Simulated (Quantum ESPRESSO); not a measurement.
# Bilayer T-MoS2: surface electronic structure, part 3 of 7

Aim: the bands that angle-resolved photoemission would see on bilayer T-MoS2, and the vacuum level.

Quantum ESPRESSO 7.5; DFT, PBE, plane waves, ultrasoft GBRV pseudopotentials, scalar-relativistic.

So far. Step 2 (The crystal that the slab is cut from): The run ends at a pressure of 7.64 GPa, with forces up to 0.97 eV/Å.

## (4) Self-consistent run

The self-consistent run comes first.

scf.in reads:

```
&control
  calculation = 'scf'
  prefix = 'pes'
  outdir = './tmp'
  pseudo_dir = './pp'
  tprnfor = .true.
/
&system
  ibrav = 0
  nat = 6
  ntyp = 2
  ecutwfc = 40.0
  ecutrho = 200.0
  occupations = 'smearing'
  nbnd = 34
  smearing = 'fd'
  degauss = 0.00147
/
&electrons
  conv_thr = 3.6e-08
  mixing_beta = 0.3
  electron_maxstep = 120
  mixing_mode = 'local-TF'
/
ATOMIC_SPECIES
S 32.0600 s_pbe_v1.4.uspp.F.UPF
Mo 95.9500 mo_pbe_v1.uspp.F.UPF
CELL_PARAMETERS angstrom
 3.129869550 0.000000000 0.000000000
 -1.564934780 2.710546540 0.000000000
 0.000000000 0.000000000 24.172495000
ATOMIC_POSITIONS crystal
S 0.000000000 0.000000000 0.692690520
Mo 0.333333330 0.666666670 0.626110720
S 0.666666670 0.333333330 0.559408280
S 0.333333330 0.666666670 0.440591720
Mo 0.666666670 0.333333330 0.373889280
S 0.000000000 0.000000000 0.307309480
K_POINTS automatic
12 12 1 0 0 0
```

Started as:

```console
$ OMP_NUM_THREADS=1 mpirun -n 4 pw.x -nk 4 -in scf.in > scf.out
```

The program printed:

```text
[banner, memory and clock lines left out]
Program PWSCF v.7.5 starts

          URL

     Message from routine setup:
     using ibrav=0 with symmetry is DISCOURAGED, use correct ibrav instead

     G-vector sticks info

     bravais-lattice index     =            0
     lattice parameter (alat)  =       5.9146  a.u.
     unit-cell volume          =    1383.8888 (a.u.)^3
     number of atoms/cell      =            6
     number of atomic types    =            2
     number of electrons       =        52.00
     number of Kohn-Sham states=           34
     kinetic-energy cutoff     =      40.0000  Ry
     charge density cutoff     =     200.0000  Ry
     scf convergence threshold =      3.6E-08
     mixing beta               =       0.3000
     number of iterations used =            8  local-TF  mixing
     Exchange-correlation= SLA  PW   PBE  PBE
                           (   1   4   3   4   0   0   0)

     celldm(1)=   5.914596  celldm(2)=   0.000000  celldm(3)=   0.000000
     celldm(4)=   0.000000  celldm(5)=   0.000000  celldm(6)=   0.000000

     crystal axes: (cart. coord. in units of alat)
               a(1) = (   1.000000   0.000000   0.000000 )
               a(2) = (  -0.500000   0.866025   0.000000 )
               a(3) = (   0.000000   0.000000   7.723164 )

     reciprocal axes: (cart. coord. in units 2 pi/alat)
               b(1) = (  1.000000  0.577350 -0.000000 )
               b(2) = (  0.000000  1.154701  0.000000 )
               b(3) = (  0.000000 -0.000000  0.129481 )

     PseudoPot. # 1 for S  read from file:
     ./pp/s_pbe_v1.4.uspp.F.UPF
     Pseudo is Ultrasoft + core correction, Zval =  6.0
     Generated by new atomic code, or converted to UPF format
     Using radial grid of  907 points,  6 beta functions with:
                l(1) =   0
                l(2) =   0
                l(3) =   1
                l(4) =   1
                l(5) =   2
                l(6) =   2
     Q(r) pseudized with  8 coefficients,  rinner =    1.300   1.300   1.300
                                                       1.300   1.300

     PseudoPot. # 2 for Mo read from file:
     ./pp/mo_pbe_v1.uspp.F.UPF
     Pseudo is Ultrasoft + core correction, Zval = 14.0
     Generated by new atomic code, or converted to UPF format
     Using radial grid of  889 points,  6 beta functions with:
                l(1) =   0
                l(2) =   0
                l(3) =   1
                l(4) =   1
                l(5) =   2
                l(6) =   2
     Q(r) pseudized with  6 coefficients,  rinner =    1.000   1.000   1.000
                                                       1.000   1.000

     atomic species   valence    mass     pseudopotential
     S                 6.00    32.06000     S ( 1.00)
     Mo               14.00    95.95000     Mo( 1.00)

     12 Sym. Ops., with inversion, found

   Cartesian axes

     site n.     atom                  positions (alat units)
         1        S      tau(   1) = (   0.0000000   0.0000000   5.3497623  )
         2        Mo     tau(   2) = (  -0.0000000   0.5773503   4.8355556  )
         3        S      tau(   3) = (   0.5000000   0.2886751   4.3204017  )
         4        S      tau(   4) = (  -0.0000000   0.5773503   3.4027620  )
         5        Mo     tau(   5) = (   0.5000000   0.2886751   2.8876081  )
         6        S      tau(   6) = (   0.0000000   0.0000000   2.3734014  )

     number of k points=    19  Fermi-Dirac smearing, width (Ry)=  0.0015
                       cart. coord. in units 2pi/alat
        k(    1) = (   0.0000000   0.0000000   0.0000000), wk =   0.0138889
        k(    2) = (   0.0000000   0.0962250   0.0000000), wk =   0.0833333
        k(    3) = (   0.0000000   0.1924501   0.0000000), wk =   0.0833333
        k(    4) = (   0.0000000   0.2886751   0.0000000), wk =   0.0833333
        k(    5) = (   0.0000000   0.3849002   0.0000000), wk =   0.0833333
        k(    6) = (   0.0000000   0.4811252   0.0000000), wk =   0.0833333
        k(    7) = (   0.0000000  -0.5773503   0.0000000), wk =   0.0416667
        k(    8) = (   0.0833333   0.1443376   0.0000000), wk =   0.0833333
        k(    9) = (   0.0833333   0.2405626   0.0000000), wk =   0.1666667
        k(   10) = (   0.0833333   0.3367877   0.0000000), wk =   0.1666667
        k(   11) = (   0.0833333   0.4330127   0.0000000), wk =   0.1666667
        k(   12) = (   0.0833333   0.5292377   0.0000000), wk =   0.1666667
        k(   13) = (   0.1666667   0.2886751   0.0000000), wk =   0.0833333
        k(   14) = (   0.1666667   0.3849002   0.0000000), wk =   0.1666667
        k(   15) = (   0.1666667   0.4811252   0.0000000), wk =   0.1666667
        k(   16) = (   0.1666667   0.5773503   0.0000000), wk =   0.0833333
        k(   17) = (   0.2500000   0.4330127   0.0000000), wk =   0.0833333
        k(   18) = (   0.2500000   0.5292377   0.0000000), wk =   0.1666667
        k(   19) = (   0.3333333   0.5773503   0.0000000), wk =   0.0277778

     Dense  grid:    65959 G-vectors     FFT dimensions: (  27,  27, 216)

     Smooth grid:    47205 G-vectors     FFT dimensions: (  24,  24, 192)

     Initial potential from superposition of free atoms

     starting charge      51.9977, renormalised to      52.0000

     negative rho (up, down):  2.792E-03 0.000E+00
     Starting wfcs are   42 randomized atomic wfcs

     per-process dynamical memory:    66.5 Mb

     Self-consistent Calculation

     iteration #  1     ecut=    40.00 Ry     beta= 0.30
     Davidson diagonalization with overlap
     ethr =  1.00E-02,  avg # of iterations =  2.2

     Threshold (ethr) on eigenvalues was too large:
     Diagonalizing with lowered threshold

     Davidson diagonalization with overlap
     ethr =  2.99E-04,  avg # of iterations =  3.2

     negative rho (up, down):  1.704E-03 0.000E+00

     total energy              =    -375.37388246 Ry
     estimated scf accuracy    <       0.20295226 Ry

     iteration #  2     ecut=    40.00 Ry     beta= 0.30
     Davidson diagonalization with overlap
     ethr =  3.90E-04,  avg # of iterations =  1.0

     negative rho (up, down):  1.477E-04 0.000E+00

     total energy              =    -375.30270314 Ry
     estimated scf accuracy    <       0.15080460 Ry

     iteration #  3     ecut=    40.00 Ry     beta= 0.30
     Davidson diagonalization with overlap
     ethr =  2.90E-04,  avg # of iterations =  2.0

     negative rho (up, down):  1.919E-04 0.000E+00

     total energy              =    -375.33537612 Ry
     estimated scf accuracy    <       0.02311719 Ry

     iteration #  4     ecut=    40.00 Ry     beta= 0.30
[...]
total energy              =    -375.33611219 Ry
     estimated scf accuracy    <       0.00297815 Ry

     iteration #  7     ecut=    40.00 Ry     beta= 0.30
     Davidson diagonalization with overlap
     ethr =  5.73E-06,  avg # of iterations =  1.7

     negative rho (up, down):  6.259E-04 0.000E+00

     total energy              =    -375.33544160 Ry
     estimated scf accuracy    <       0.00200406 Ry

     iteration #  8     ecut=    40.00 Ry     beta= 0.30
     Davidson diagonalization with overlap
     ethr =  3.85E-06,  avg # of iterations =  2.4

     negative rho (up, down):  1.919E-03 0.000E+00

     total energy              =    -375.33578494 Ry
     estimated scf accuracy    <       0.00071750 Ry

     iteration #  9     ecut=    40.00 Ry     beta= 0.30
     Davidson diagonalization with overlap
     ethr =  1.38E-06,  avg # of iterations =  1.9

     negative rho (up, down):  2.818E-03 0.000E+00

     total energy              =    -375.33574189 Ry
     estimated scf accuracy    <       0.00044659 Ry

     iteration # 10     ecut=    40.00 Ry     beta= 0.30
     Davidson diagonalization with overlap
     ethr =  8.59E-07,  avg # of iterations =  2.5

     negative rho (up, down):  2.656E-03 0.000E+00

     total energy              =    -375.33592169 Ry
     estimated scf accuracy    <       0.00017547 Ry

     iteration # 11     ecut=    40.00 Ry     beta= 0.30
     Davidson diagonalization with overlap
     ethr =  3.37E-07,  avg # of iterations =  1.0

     negative rho (up, down):  2.707E-03 0.000E+00

     total energy              =    -375.33585402 Ry
     estimated scf accuracy    <       0.00021151 Ry

     iteration # 12     ecut=    40.00 Ry     beta= 0.30
     Davidson diagonalization with overlap
     ethr =  3.37E-07,  avg # of iterations =  2.0

     negative rho (up, down):  2.776E-03 0.000E+00

     total energy              =    -375.33587251 Ry
     estimated scf accuracy    <       0.00001145 Ry

     iteration # 13     ecut=    40.00 Ry     beta= 0.30
     Davidson diagonalization with overlap
     ethr =  2.20E-08,  avg # of iterations =  3.2

     negative rho (up, down):  2.812E-03 0.000E+00

     total energy              =    -375.33587674 Ry
     estimated scf accuracy    <       0.00000141 Ry

     iteration # 14     ecut=    40.00 Ry     beta= 0.30
     Davidson diagonalization with overlap
     ethr =  2.70E-09,  avg # of iterations =  2.5

     negative rho (up, down):  2.837E-03 0.000E+00

     total energy              =    -375.33587659 Ry
     estimated scf accuracy    <       0.00000204 Ry

     iteration # 15     ecut=    40.00 Ry     beta= 0.30
     Davidson diagonalization with overlap
     ethr =  2.70E-09,  avg # of iterations =  2.1

     negative rho (up, down):  2.839E-03 0.000E+00

     End of self-consistent calculation

          k = 0.0000 0.0000 0.0000 (  5857 PWs)   bands (ev):

   -58.3590 -58.3590 -32.4419 -32.4418 -32.2861 -32.2861 -32.2861 -32.2861
   -11.6941 -11.4898 -10.6017 -10.3193  -3.4451  -2.8176  -0.2827  -0.2713
    -0.2713  -0.2585  -0.2585   0.8795   2.0682   2.5839   2.5839   2.5928
     2.5928   2.8502   3.3449   3.3449   3.4223   3.4223   6.6140   6.6140
     6.6933   6.6933

          k = 0.0000 0.0962 0.0000 (  5857 PWs)   bands (ev):

   -58.3559 -58.3559 -32.4361 -32.4360 -32.3157 -32.3157 -32.2929 -32.2929
   -11.5805 -11.3762 -10.5535 -10.2807  -3.3024  -2.6745  -0.9821  -0.6585
    -0.2083  -0.1920   0.3435   1.1182   1.8694   1.9251   2.1940   2.2097
     2.2267   2.7065   3.5258   3.6739   3.6940   3.7686   6.2661   6.3463
     6.5415   6.6541

          k = 0.0000 0.1925 0.0000 (  5858 PWs)   bands (ev):

   -58.3475 -58.3475 -32.4204 -32.4204 -32.3956 -32.3956 -32.3112 -32.3112
   -11.2555 -11.0526 -10.4153 -10.1707  -2.9185  -2.2986  -1.5998  -1.2387
    -0.0914  -0.0648   0.3480   0.5525   0.9612   1.4247   1.7255   1.7721
     2.1124   2.4419   3.6367   3.9553   4.0774   4.1707   5.7896   5.9959
     6.4622   6.6174

          k = 0.0000 0.2887 0.0000 (  5894 PWs)   bands (ev):

   -58.3360 -58.3360 -32.5038 -32.5038 -32.3983 -32.3982 -32.3362 -32.3362
   -10.7755 -10.5796 -10.1987  -9.9983  -2.5769  -2.0749  -1.8236  -1.3546
    -0.9619  -0.8328  -0.1122  -0.0720   0.8706   1.1448   1.5696   1.6350
     1.7672   1.9848   3.8140   4.1926   4.2684   4.3683   5.8886   6.3575
     6.5016   6.6955

          k = 0.0000 0.3849 0.0000 (  5888 PWs)   bands (ev):

[...]
6.8273   7.0788

          k = 0.0000 0.4811 0.0000 (  5896 PWs)   bands (ev):

[...]
7.1292   7.6834

          k = 0.0000-0.5774 0.0000 (  5932 PWs)   bands (ev):

[...]
7.4596   7.8973

          k = 0.0833 0.1443 0.0000 (  5856 PWs)   bands (ev):

[...]
6.3239   6.4694

          k = 0.0833 0.2406 0.0000 (  5879 PWs)   bands (ev):

[...]
6.4191   6.4932

          k = 0.0833 0.3368 0.0000 (  5906 PWs)   bands (ev):

[...]
6.7123   7.0768

          k = 0.0833 0.4330 0.0000 (  5912 PWs)   bands (ev):

[...]
7.0704   7.6187

          k = 0.0833 0.5292 0.0000 (  5932 PWs)   bands (ev):

[...]
7.3968   7.8846

          k = 0.1667 0.2887 0.0000 (  5904 PWs)   bands (ev):

[...]
6.6734   7.0907

          k = 0.1667 0.3849 0.0000 (  5927 PWs)   bands (ev):

[...]
7.0990   7.6308

          k = 0.1667 0.4811 0.0000 (  5940 PWs)   bands (ev):

[...]
7.3091   7.8211

          k = 0.1667 0.5774 0.0000 (  5956 PWs)   bands (ev):

[...]
7.4271   7.7308

          k = 0.2500 0.4330 0.0000 (  5924 PWs)   bands (ev):

[...]
7.2727   7.7937

          k = 0.2500 0.5292 0.0000 (  5951 PWs)   bands (ev):

   -58.3087 -58.3087 -32.6374 -32.6374 -32.5142 -32.5142 -32.3467 -32.3466
    -9.5375  -9.4866  -9.2719  -9.2265  -2.8455  -2.7661  -2.2988  -2.1596
    -1.4711  -1.4061  -1.1037  -0.7405  -0.7004  -0.2996  -0.1560   0.2564
     3.1848   3.3661   4.0141   4.0656   4.8822   4.9189   5.8706   6.2282
     7.1575   7.4697

          k = 0.3333 0.5774 0.0000 (  5982 PWs)   bands (ev):

   -58.3071 -58.3071 -32.5849 -32.5848 -32.5847 -32.5847 -32.3438 -32.3438
    -9.3318  -9.3318  -9.3011  -9.3011  -2.4411  -2.2903  -2.2903  -2.1703
    -2.1559  -2.1559  -0.8261  -0.8261  -0.5003  -0.5002  -0.1523  -0.1523
     3.6133   3.8415   3.8415   4.0260   4.4752   4.4752   6.4326   6.6604
     6.6604   6.9882

     the Fermi energy is     3.3834 ev

!    total energy              =    -375.33587695 Ry
     estimated scf accuracy    <       0.00000003 Ry
     smearing contrib. (-TS)   =      -0.00031347 Ry
     internal energy E=F+TS    =    -375.33556347 Ry

     The total energy is F=E-TS. E is the sum of the following terms:
     one-electron contribution =   -2547.53283374 Ry
     hartree contribution      =    1281.30281082 Ry
     xc contribution           =     -72.57603682 Ry
     ewald contribution        =     963.47049627 Ry

     convergence has been achieved in  15 iterations

     negative rho (up, down):  2.839E-03 0.000E+00

     Forces acting on atoms (cartesian axes, Ry/au):

     atom    1 type  1   force =    -0.00000000    0.00000000    0.00338622
     atom    2 type  2   force =     0.00000000   -0.00000000    0.00182096
     atom    3 type  1   force =     0.00000000    0.00000000   -0.00012954
     atom    4 type  1   force =    -0.00000000   -0.00000000    0.00012954
     atom    5 type  2   force =    -0.00000000   -0.00000000   -0.00182096
     atom    6 type  1   force =     0.00000000    0.00000000   -0.00338622

     Total force =     0.005440     Total SCF correction =     0.000650
     SCF correction compared to forces is large: reduce conv_thr to get better values

     XML data file, charge density, pseudopotentials, collected wavefunctions

                                        0.00s GPU  (     261 calls)
```

Run time: 41 s. Hardware: 4 MPI ranks of AMD EPYC 7R43, shared host; 2.7 min of CPU time.

This step gave:

| Property | Result |
| --- | --- |
| free energy | -5106.7048 eV |
| Fermi energy | 3.383 eV |

## (5) Planar potential and vacuum level

pp.x writes the bare plus Hartree potential and average.x takes its planar mean, whose flat part in the vacuum is the vacuum level.

pp.in reads:

```
&inputpp
  prefix = 'pes'
  outdir = './tmp'
  filplot = 'v.dat'
  plot_num = 11
/
```

average.in reads:

```
1
v.dat
1.0
400
3
3.779
```

Started as:

```console
$ OMP_NUM_THREADS=1 pp.x -in pp.in > pp.out
$ OMP_NUM_THREADS=1 average.x < average.in > average.out
```

The program printed:

```text
[banner, memory and clock lines left out]
Program POST-PROC v.7.5 starts

          URL

     ./tmp/pes.save/

     IMPORTANT: XC functional enforced from input :
     Exchange-correlation= PBE
                           (   1   4   3   4   0   0   0)
     Any further DFT definition will be discarded
     Please, verify this is what you really want

     G-vector sticks info

     negative rho (up, down):  2.839E-03 0.000E+00

     Calling punch_plot, plot_num =  11
     Writing data to file  v.dat
     Message from routine chdens:
     namelist plot not found or invalid, exiting
```

Run time: 4.5 s. Hardware: 1 MPI rank.

This step gave:

| Property | Result |
| --- | --- |
| work function, upper face | 5.125 eV |
| work function, lower face | 5.125 eV |

The planar mean, electrostatic potential oscillates, so the rows of the table below give means over windows of 1.96 Å about each position, cut where the curve ends. Its maxima inside the range that stand out by 2 % of the span (Å: eV): 8.2: -6.01, 10.0: -6.01, 12.1: 4.04, 14.2: -6.01, 16.0: -6.01. Its minima: 7.4: -14.5, 9.1: -29.1, 10.6: -14.5, 13.5: -14.5, 15.1: -29.1, 16.7: -14.5.

From the Fermi level. Planar mean, electrostatic potential against z; means over each step:

| z (Å) | planar mean, electrostatic potential (eV) |
| --- | --- |
| 0.98 | 5.13 |
| 2.94 | 5.12 |
| 4.90 | 5.06 |
| 6.86 | -4.43 |
| 8.82 | -16.4 |
| 10.78 | -6.99 |
| 12.74 | -2.87 |
| 14.70 | -16.6 |
| 16.66 | -8.34 |
| 18.62 | 4.61 |
| 20.58 | 5.12 |
| 22.54 | 5.13 |

(Continued in part 4 of 7.)

[Logs are printed without paths, hosts, clocks, repeated set-up lines and the standing remarks that a program may print on its own settings, such as how far it seeks lower states.]

[Hosts, paths, dates, database ids (printed as entryN), source tags and the programs' standing remarks are cut or masked in the printed files.]

[Maps of the electrostatic potential energy from the unnamed code leave out the sawtooth potential of an applied field or a dipole correction, so their vacuum need not be flat; work functions include it.]
